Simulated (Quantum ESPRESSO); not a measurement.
# BaO (Fm-3m): phonons by level of theory, part 2 of 6

How much do the vibrations of BaO (Fm-3m) move from one level of theory to another?

Quantum ESPRESSO 7.5; DFT LDA, scalar-relativistic, plane waves, PseudoDojo norm-conserving pseudopotentials.

So far. Step 2 (A first look): A gap of 1.8 eV opens on this mesh, so the crystal is taken as an insulator; the start stands at -2.1 GPa. Step 4 (Self-consistent run for the response): The cell stands at -0.018 GPa, close enough for phonons.

The database entry behind the starting cell differs from later determinations by our own check (about 0.7 % short), so it need not match the best structure at ambient conditions.

## 5. Linear response at Γ

At q = 0 one unit cell holds all displacements; symmetry groups them into irreducible representations that are solved one by one. The response to a field gives ε∞ and the Born charges, which polar modes need.

ph.in

```
phonons
&inputph
   prefix = 'x'
   outdir = './tmp'
   fildyn = 'g.dyn'
   tr2_ph = 1.0d-18
   epsil = .true.
/
0.000000000000 0.000000000000 0.000000000000
```

Run with:

```console
> OMP_NUM_THREADS=1 mpirun -n 4 ph.x -nk 4 -in ph.in > ph.out
```

The log of the run:

```text
[banners, grids, parts of the stress and lines that vanish by symmetry left out]
[banner, memory and clock lines left out]
Program PHONON v.7.5

     ./tmp/x.save/

     IMPORTANT: XC functional enforced from input :
     Exchange-correlation= PW
                           (   1   4   0   0   0   0   0)
     Any further DFT definition will be discarded
     Please, verify this is what you really want

     G-vector sticks info

     Reading collected, re-writing distributed wavefunctions in ./tmp/

     Number and degeneracy of irreps per q-point
       N         xq(1)         xq(2)         xq(3)   N irreps
       1   0.000000000   0.000000000   0.000000000       2
        3   3

     Calculation of q =    0.0000000   0.0000000   0.0000000

     phonons

     bravais-lattice index     =            2
     lattice parameter (alat)  =      10.3030  a.u.
     unit-cell volume          =     273.4186 (a.u.)^3
     number of atoms/cell      =            2
     number of atomic types    =            2
     kinetic-energy cut-off    =      84.0000  Ry
     charge density cut-off    =     336.0000  Ry
     convergence threshold     =      1.0E-18
     beta                      =       0.7000
     number of iterations used =            4
     Exchange-correlation= PW
                           (   1   4   0   0   0   0   0)

     celldm(1)=   10.30298  celldm(2)=    0.00000  celldm(3)=    0.00000
     celldm(4)=    0.00000  celldm(5)=    0.00000  celldm(6)=    0.00000

     crystal axes: (cart. coord. in units of alat)
               a(1) = ( -0.5000  0.0000  0.5000 )
               a(2) = (  0.0000  0.5000  0.5000 )
               a(3) = ( -0.5000  0.5000  0.0000 )

     reciprocal axes: (cart. coord. in units 2 pi/alat)
               b(1) = ( -1.0000 -1.0000  1.0000 )
               b(2) = (  1.0000  1.0000  1.0000 )
               b(3) = ( -1.0000  1.0000 -1.0000 )

     Atoms inside the unit cell:

     Cartesian axes

     site n.  atom      mass           positions (alat units)
        1  Ba    137.3270   tau(    1) = (    0.00000    0.00000    0.00000  )
        2  O      15.9990   tau(    2) = (   -0.50000    0.50000    0.50000  )

     Computing dynamical matrix for
                    q = (   0.0000000   0.0000000   0.0000000 )

     49 Sym.Ops. (with q -> -q+G )

     G cutoff =  903.4516  (  28475 G-vectors)     FFT grid: ( 45, 45, 45)
     number of k points=    72
                       cart. coord. in units 2pi/alat
        k(    1) = (   0.0000000   0.0000000   0.0000000), wk =   0.0011574
        k(    2) = (  -0.0833333   0.0833333  -0.0833333), wk =   0.0092593
        k(    3) = (  -0.1666667   0.1666667  -0.1666667), wk =   0.0092593
        [... further k-points left out ...]

     PseudoPot. # 1 for Ba read from file:
     ./pseudo/Ba.upf
     Pseudo is Norm-conserving + core correction, Zval = 10.0
     Using radial grid of 1912 points,  6 beta functions with:
                l(1) =   0
                l(2) =   0
                l(3) =   1
                l(4) =   1
                l(5) =   2
                l(6) =   2

     PseudoPot. # 2 for O  read from file:
     ./pseudo/O.upf
     Pseudo is Norm-conserving + core correction, Zval =  6.0
     Using radial grid of  926 points,  5 beta functions with:
                l(1) =   0
                l(2) =   0
                l(3) =   1
                l(4) =   1
                l(5) =   2

     Mode symmetry, O_h (m-3m)  point group:

     Electric field:
     Dielectric constant
     Born effective charges as d Force / d E

     Atomic displacements:
     There are    2 irreducible representations

     Representation     1      3 modes -  To be done

     Representation     2      3 modes -  To be done

     Alpha used in Ewald sum =   2.8000

     Electric Fields Calculation

      iter #   1   av.it.:   6.9
      thresh= 1.000E-02 alpha_mix =  0.700 |ddv_scf|^2 =  3.062E-08

      iter #   2   av.it.:  13.2
      thresh= 1.750E-05 alpha_mix =  0.700 |ddv_scf|^2 =  1.982E-09

      iter #   3   av.it.:  13.1
      thresh= 4.452E-06 alpha_mix =  0.700 |ddv_scf|^2 =  2.875E-11

      iter #   4   av.it.:  13.2
      thresh= 5.362E-07 alpha_mix =  0.700 |ddv_scf|^2 =  1.144E-12

      iter #   5   av.it.:  12.6
      thresh= 1.070E-07 alpha_mix =  0.700 |ddv_scf|^2 =  3.246E-14

      iter #   6   av.it.:  12.9
      thresh= 1.802E-08 alpha_mix =  0.700 |ddv_scf|^2 =  1.090E-16

      iter #   7   av.it.:  13.3
      thresh= 1.044E-09 alpha_mix =  0.700 |ddv_scf|^2 =  5.476E-18

      iter #   8   av.it.:  13.4
      thresh= 2.340E-10 alpha_mix =  0.700 |ddv_scf|^2 =  6.603E-21

     End of electric fields calculation

          Dielectric constant in cartesian axis

          (       4.328406114      -0.000000000      -0.000000000 )
          (      -0.000000000       4.328406114       0.000000000 )
          (      -0.000000000       0.000000000       4.328406114 )

          Effective charges (d Force / dE) in cartesian axis without acoustic sum rule applied (asr)

           atom    1  Ba    Mean Z*:        2.79617
      Ex  (        2.79617       -0.00000        0.00000 )
      Ey  (       -0.00000        2.79617        0.00000 )
      Ez  (        0.00000        0.00000        2.79617 )
           atom    2  O     Mean Z*:       -2.79633
      Ex  (       -2.79633        0.00000        0.00000 )
      Ey  (        0.00000       -2.79633        0.00000 )
      Ez  (        0.00000        0.00000       -2.79633 )

          Effective charges Sum: Mean:       -0.00016
             -0.00016       -0.00000        0.00000
             -0.00000       -0.00016        0.00000
              0.00000        0.00000       -0.00016

          Effective charges (d Force / dE) in cartesian axis with asr applied:
           atom    1  Ba    Mean Z*:        2.79625
      E*x (        2.79625       -0.00000        0.00000 )
      E*y (       -0.00000        2.79625       -0.00000 )
      E*z (       -0.00000       -0.00000        2.79625 )
           atom    2  O     Mean Z*:       -2.79625
      E*x (       -2.79625        0.00000       -0.00000 )
      E*y (        0.00000       -2.79625        0.00000 )
      E*z (        0.00000        0.00000       -2.79625 )

     Representation #   1 modes #   1   2   3

     Self-consistent Calculation

      iter #   1   av.it.:   7.2
      thresh= 1.000E-02 alpha_mix =  0.700 |ddv_scf|^2 =  4.651E-07

      iter #   2   av.it.:  13.7
      thresh= 6.819E-05 alpha_mix =  0.700 |ddv_scf|^2 =  1.697E-08

      iter #   3   av.it.:  13.7
      thresh= 1.303E-05 alpha_mix =  0.700 |ddv_scf|^2 =  2.267E-10

      iter #   4   av.it.:  13.6
      thresh= 1.506E-06 alpha_mix =  0.700 |ddv_scf|^2 =  5.177E-12

      iter #   5   av.it.:  13.6
      thresh= 2.275E-07 alpha_mix =  0.700 |ddv_scf|^2 =  6.522E-14

      iter #   6   av.it.:  13.3
      thresh= 2.554E-08 alpha_mix =  0.700 |ddv_scf|^2 =  1.860E-16

[...]
End of self-consistent calculation

     Convergence has been achieved

     Representation #   2 modes #   4   5   6

     Self-consistent Calculation

[...]
iter #   2   av.it.:  13.5
      thresh= 4.100E-05 alpha_mix =  0.700 |ddv_scf|^2 =  1.326E-08

      iter #   3   av.it.:  13.3
      thresh= 1.151E-05 alpha_mix =  0.700 |ddv_scf|^2 =  1.601E-10

      iter #   4   av.it.:  13.3
      thresh= 1.265E-06 alpha_mix =  0.700 |ddv_scf|^2 =  1.557E-13

      iter #   5   av.it.:  13.1
      thresh= 3.946E-08 alpha_mix =  0.700 |ddv_scf|^2 =  5.494E-15

      iter #   6   av.it.:  13.7
      thresh= 7.412E-09 alpha_mix =  0.700 |ddv_scf|^2 =  7.302E-17

      iter #   7   av.it.:  13.6
      thresh= 8.545E-10 alpha_mix =  0.700 |ddv_scf|^2 =  2.109E-18

      iter #   8   av.it.:  13.3
      thresh= 1.452E-10 alpha_mix =  0.700 |ddv_scf|^2 =  1.812E-20

     End of self-consistent calculation

     Convergence has been achieved

     Number of q in the star =    1
     List of q in the star:
          1   0.000000000   0.000000000   0.000000000

          Dielectric constant in cartesian axis

          (       4.328406114      -0.000000000      -0.000000000 )
          (      -0.000000000       4.328406114       0.000000000 )
          (      -0.000000000       0.000000000       4.328406114 )

          Effective charges (d Force / dE) in cartesian axis without acoustic sum rule applied (asr)

           atom    1  Ba    Mean Z*:        2.79617
      Ex  (        2.79617       -0.00000        0.00000 )
      Ey  (       -0.00000        2.79617        0.00000 )
      Ez  (        0.00000        0.00000        2.79617 )
           atom    2  O     Mean Z*:       -2.79633
      Ex  (       -2.79633        0.00000        0.00000 )
      Ey  (        0.00000       -2.79633        0.00000 )
      Ez  (        0.00000        0.00000       -2.79633 )

          Effective charges Sum: Mean:       -0.00016
             -0.00016       -0.00000        0.00000
             -0.00000       -0.00016        0.00000
              0.00000        0.00000       -0.00016

          Effective charges (d Force / dE) in cartesian axis with asr applied:
           atom    1  Ba    Mean Z*:        2.79625
      E*x (        2.79625       -0.00000        0.00000 )
      E*y (       -0.00000        2.79625       -0.00000 )
      E*z (       -0.00000       -0.00000        2.79625 )
           atom    2  O     Mean Z*:       -2.79625
      E*x (       -2.79625        0.00000       -0.00000 )
      E*y (        0.00000       -2.79625        0.00000 )
      E*z (        0.00000        0.00000       -2.79625 )

     Diagonalizing the dynamical matrix

     q = (    0.000000000   0.000000000   0.000000000 )

 **************************************************************************
     freq (    1) =      -0.027823 [THz] =      -0.928091 [cm-1]
     freq (    2) =      -0.027823 [THz] =      -0.928091 [cm-1]
     freq (    3) =      -0.027823 [THz] =      -0.928091 [cm-1]
     freq (    4) =       2.931670 [THz] =      97.789982 [cm-1]
     freq (    5) =       2.931670 [THz] =      97.789982 [cm-1]
     freq (    6) =       2.931670 [THz] =      97.789982 [cm-1]
 **************************************************************************

     Mode symmetry, O_h (m-3m)  point group:

     freq (   1-   3) =         -0.9  [cm-1]   --> T_1u G_15  G_4- I
     freq (   4-   6) =         97.8  [cm-1]   --> T_1u G_15  G_4- I
```

It took 5.6 min on 4 MPI ranks of Arm Neoverse V1, shared host; 22 min of CPU time.

Numbers from this step:

| Item | Value |
| --- | --- |
| miss of the charge sum rule | 1.60e-4 e |
| largest acoustic frequency at the zone centre before the sum rule | -0.93 cm⁻¹ |
| highest optical zone-centre mode (no LO-TO term) | 97.79 cm⁻¹ |
| lowest optical zone-centre mode | 97.79 cm⁻¹ |
| mean high-frequency dielectric constant | 4.328 |
| largest Born charge in size (third of the trace) | 2.796 e |

Born charge (rows field, columns displacement), before the sum rule (e), principal values of the symmetric part by kind of site:

| atom | atoms with these values | low | middle | high | mean |
| --- | --- | --- | --- | --- | --- |
| Ba1 | 1 | 2.80 | 2.80 | 2.80 | 2.80 |
| O2 | 1 | -2.80 | -2.80 | -2.80 | -2.80 |

In full for Ba1:

```
2.80 0.00 0.00
0.00 2.80 0.00
0.00 0.00 2.80
```

High-frequency dielectric tensor:

```
4.33 0.00 0.00
0.00 4.33 0.00
0.00 0.00 4.33
```

The acoustic modes at Γ come out as far as 0.9 cm⁻¹ from zero, where they should vanish, a small numerical error; the Born charges miss their sum rule by 1.6e-4 e, which is good.

## 6. Zone-centre analysis

A rigid shift of the crystal must cost nothing, but grids and finite bases break this; the acoustic sum rule is imposed before the matrix is diagonalised again. With Born charges the intensities follow, and the static dielectric tensor.

dynmat.in

```
&input
   fildyn = 'g.dyn'
   asr = 'simple'
   fileig = 'dynmat.eig'
   lperm = .true.
/
```

Run with:

```console
> dynmat.x -in dynmat.in > dynmat.out
```

The log of the run:

```text
[banner, memory and clock lines left out]
Program DYNMAT v.7.5

     Reading Dynamical Matrix from file g.dyn
     ...Force constants read
     ...epsilon and Z* read
     A direction for q was not specified:TO-LO splitting will be absent

     Polarizability (A^3 units)
     multiply by 0.474053 for Clausius-Mossotti correction
        10.731437   -0.000000   -0.000000
        -0.000000   10.731437    0.000000
        -0.000000    0.000000   10.731437

     IR activities are in (D/A)^2/amu units

# mode   [cm-1]    [THz]      IR
    1     -0.00   -0.0000    0.0000
    2      0.00    0.0000    0.0000
    3      0.00    0.0000    0.0000
    4     97.84    2.9330   12.5889
    5     97.84    2.9330   12.5889
    6     97.84    2.9330   12.5889

Electronic dielectric permittivity tensor (relative, adimensional)
         4.328406   -0.000000   -0.000000
        -0.000000    4.328406    0.000000
        -0.000000    0.000000    4.328406

 ... with zone-center polar mode contributions
        73.562178    0.000000    0.000000
         0.000000   73.562178   -0.000000
         0.000000   -0.000000   73.562178
```

Elapsed: 0.46 s, on 1 thread.

This step gave:

```yaml
highest_optical_zone_centre_mode_no_lo_to_term: 97.84 cm⁻¹
lowest_optical_zone_centre_mode: 97.84 cm⁻¹
mean_static_dielectric_constant: 73.56
```

Unit eigenvectors of the mass-weighted matrix after the sum rule; no LO-TO term. Modes at Γ, with each element's share of the kinetic energy:

```csv
mode,frequency (cm⁻¹),symmetry,Ba %,O %
1,0.0,acoustic,90,10
2,0.0,acoustic,90,10
3,0.0,acoustic,90,10
4,97.8,T1u,10,90
5,97.8,T1u,10,90
6,97.8,T1u,10,90
```

Displacements in mode 6 (97.8 cm⁻¹), the largest set to 1:
```
Ba1  0.00 -0.01 -0.12
O2   0.00  0.12  1.00
```

Degenerate modes summed, no LO-TO term. Lines of the infrared spectrum (strongest = 100):

| position (cm⁻¹) | lines merged | label | IR intensity, relative |
| --- | --- | --- | --- |
| 98 | 3 | T1u | 100 |

Static dielectric tensor (ions relaxed, fixed cell):

```
73.56  0.00  0.00
 0.00 73.56  0.00
 0.00  0.00 73.56
```

The rule moves no optical mode by more than 0.1 cm⁻¹.

## 7. The LO-TO splitting (1 0 0)

A longitudinal polar mode sets up a macroscopic field that stiffens it; the term hangs on the direction from which q goes to zero.

dynmat.in

```
&input
   fildyn = 'g.dyn'
   asr = 'simple'
   fileig = 'dynmat.eig'
   q(1) = 1.0
   q(2) = 0.0
   q(3) = 0.0
/
```

Run with:

```console
> dynmat.x -in dynmat.in > dynmat.out
```

The log of the run:

```text
[banner, memory and clock lines left out]
Program DYNMAT v.7.5

     Reading Dynamical Matrix from file g.dyn
     ...Force constants read
     ...epsilon and Z* read

     Polarizability (A^3 units)
     multiply by 0.474053 for Clausius-Mossotti correction
        10.731437   -0.000000   -0.000000
        -0.000000   10.731437    0.000000
        -0.000000    0.000000   10.731437

     IR activities are in (D/A)^2/amu units

# mode   [cm-1]    [THz]      IR
    1     -0.00   -0.0000    0.0000
    2      0.00    0.0000    0.0000
    3      0.00    0.0000    0.0000
    4     97.84    2.9330   12.5889
    5     97.84    2.9330   12.5889
    6    403.33   12.0915   12.5889
```

Wall time 0.46 s (1 thread).

This step gave:

- highest mode moved by the LO-TO term: 403.3 cm⁻¹

Zone-centre frequencies as printed; negative means imaginary. Modes:

```
mode  frequency (cm⁻¹)
   1                 0
   2                 0
   3                 0
   4             97.84
   5             97.84
   6             403.3
```

The field moves one mode, from 98 to 403 cm⁻¹; the others stay.

## 8. Relaxation, PBE, PseudoDojo NC

Each level has its own equilibrium cell, and frequencies belong to that cell.

The potential files change with the level, under the same file names as before.

This step: DFT PBE, scalar-relativistic, plane waves, PseudoDojo norm-conserving pseudopotentials (Quantum ESPRESSO 7.5).

relax.in

```
&control
   calculation = 'vc-relax'
   prefix = 'x'
   outdir = './tmp'
   pseudo_dir = './pseudo'
   tprnfor = .true.
   tstress = .true.
   forc_conv_thr = 2.0d-05
   etot_conv_thr = 1.0d-07
   nstep = 40
/
&system
   ibrav = 2
   celldm(1) = 10.30297571
   nat = 2
   ntyp = 2
   ecutwfc = 101
   occupations = 'fixed'
   nbnd = 10
/
&electrons
   conv_thr = 1.0d-11
   mixing_beta = 0.7
   electron_maxstep = 100
/
&ions
/
&cell
   press_conv_thr = 0.2
/
ATOMIC_SPECIES
 Ba    137.3270  Ba.upf
 O      15.9990  O.upf
ATOMIC_POSITIONS crystal
 Ba     0.000000000   0.000000000   0.000000000
 O      0.500000000   0.500000000   0.500000000
K_POINTS automatic
 10 10 10 0 0 0
```

Run with:

```console
> OMP_NUM_THREADS=1 mpirun -n 4 pw.x -nk 4 -in relax.in > relax.out
```

The log of the run:

```text
[banners, grids, parts of the stress and lines that vanish by symmetry left out]
[banner, memory and clock lines left out]
Program PWSCF v.7.5

[...]
kinetic-energy cutoff     =     101.0000  Ry
     charge density cutoff     =     404.0000  Ry
     scf convergence threshold =      1.0E-11
[...]
energy convergence thresh.=      1.0E-07
     force convergence thresh. =      2.0E-05
     press convergence thresh. =      2.0E-01
     Exchange-correlation= PBE
                           (   1   4   3   4   0   0   0)
[...]
48 Sym. Ops., with inversion, found
[...]
number of k points=    47
[...]
End of self-consistent calculation
[...]
highest occupied, lowest unoccupied level (ev):     9.3485   11.1882
!    total energy              =     -89.45654944 Ry
[...]
convergence has been achieved in  23 iterations
[...]
press convergence thresh. =      2.0E-01
     Exchange-correlation= PBE
                           (   1   4   3   4   0   0   0)
[...]
48 Sym. Ops., with inversion, found
[...]
number of k points=    47
[...]
c_bands:  1 eigenvalues not converged
     c_bands:  1 eigenvalues not converged
     c_bands:  1 eigenvalues not converged
     c_bands:  1 eigenvalues not converged
[...]
End of self-consistent calculation
[...]
highest occupied, lowest unoccupied level (ev):     8.2935   10.3939
!    total energy              =     -89.46072489 Ry
[...]
convergence has been achieved in  17 iterations
[...]
atom    1 type  1   force =     0.00000000    0.00000000    0.00000000
     atom    2 type  2   force =    -0.00000000    0.00000000   -0.00000000
     Total force =     0.000000     Total SCF correction =     0.000000
[...]
total   stress  (Ry/bohr**3)                   (kbar)     P=        0.00
[...]
XML data file, charge density, pseudopotentials, collected wavefunctions
```

Wall time 85 s (4 MPI ranks); 5.6 min of CPU time.

The steps of the relaxation:

```csv
step,energy less that of the first step (eV),largest force (eV/Å),pressure (GPa),volume (Å³)
1,0.0000,0.0000,6.15,40.52
2,-0.0378,0.0000,3.35,41.80
3,-0.0558,0.0000,0.72,43.24
4,-0.0568,0.0000,0.05,43.66
5,-0.0568,0.0000,0.00,43.69
6,-0.0568,0.0000,0.00,43.69
7,-0.0568,0.0000,0.00,43.69
```

| conventional cell, symmetrised | before | after | change |
| --- | --- | --- | --- |
| a (Å) | 5.452 | 5.591 | +2.5 % |
| b (Å) | 5.452 | 5.591 | +2.5 % |
| c (Å) | 5.452 | 5.591 | +2.5 % |
| volume (Å³/atom) | 20.26 | 21.84 | +7.8 % |

The relaxed structure:

```
Ba O
1.0
    -2.79543    0.00000    2.79543
     0.00000    2.79543    2.79543
    -2.79543    2.79543    0.00000
Ba O
1 1
Cartesian
  0.0000 0.0000 0.0000
  -2.7954 2.7954 2.7954
```

Read from the output:

* volume per atom: 21.84 Å³
* pressure: 0 GPa
* gap on the k-mesh: 2.100 eV

The volume changes by +7.8 % from the cell with which this run began.

## 9. Self-consistent run for the response, PBE, PseudoDojo NC

scf.in

```
&control
   calculation = 'scf'
   prefix = 'x'
   outdir = './tmp'
   pseudo_dir = './pseudo'
   tprnfor = .true.
   tstress = .true.
/
&system
   ibrav = 2
   celldm(1) = 10.56519804
   nat = 2
   ntyp = 2
   ecutwfc = 84.0
   occupations = 'fixed'
   nbnd = 10
/
&electrons
   conv_thr = 1.0d-12
   mixing_beta = 0.7
   electron_maxstep = 100
/
ATOMIC_SPECIES
 Ba    137.3270  Ba.upf
 O      15.9990  O.upf
ATOMIC_POSITIONS crystal
 Ba     0.000000000   0.000000000   0.000000000
 O      0.500000000   0.500000000   0.500000000
K_POINTS automatic
 12 12 12 0 0 0
```

Run with:

```console
> OMP_NUM_THREADS=1 mpirun -n 4 pw.x -nk 4 -in scf.in > scf.out
```

The log of the run:

```text
[banners, grids, parts of the stress and lines that vanish by symmetry left out]
[banner, memory and clock lines left out]
Program PWSCF v.7.5

[...]
kinetic-energy cutoff     =      84.0000  Ry
     charge density cutoff     =     336.0000  Ry
     scf convergence threshold =      1.0E-12
[...]
Exchange-correlation= PBE
                           (   1   4   3   4   0   0   0)
[...]
48 Sym. Ops., with inversion, found
[...]
number of k points=    72
[...]
End of self-consistent calculation
[...]
highest occupied, lowest unoccupied level (ev):     8.2935   10.3939
!    total energy              =     -89.46070792 Ry
[...]
convergence has been achieved in  17 iterations
[...]
atom    1 type  1   force =    -0.00000000   -0.00000000    0.00000000
     atom    2 type  2   force =     0.00000000    0.00000000   -0.00000000
     Total force =     0.000000     Total SCF correction =     0.000000
[...]
total   stress  (Ry/bohr**3)                   (kbar)     P=       -0.14
[...]
XML data file, charge density, pseudopotentials, collected wavefunctions
```

Run time: 24 s. Hardware: 4 MPI ranks; 94 s of CPU time.

Read from the output:

- pressure: -0.01400 GPa

[end of part 2 of 6]

[Host names and launcher messages were left out of these logs when they were recorded.]

[Logs are printed without paths, hosts, clocks, repeated set-up lines and the standing remarks that a program may print on its own settings, such as how far it seeks lower states.]

[Hosts, paths, dates, database ids (printed as entryN), source tags and the programs' standing remarks are cut or masked in the printed files.]
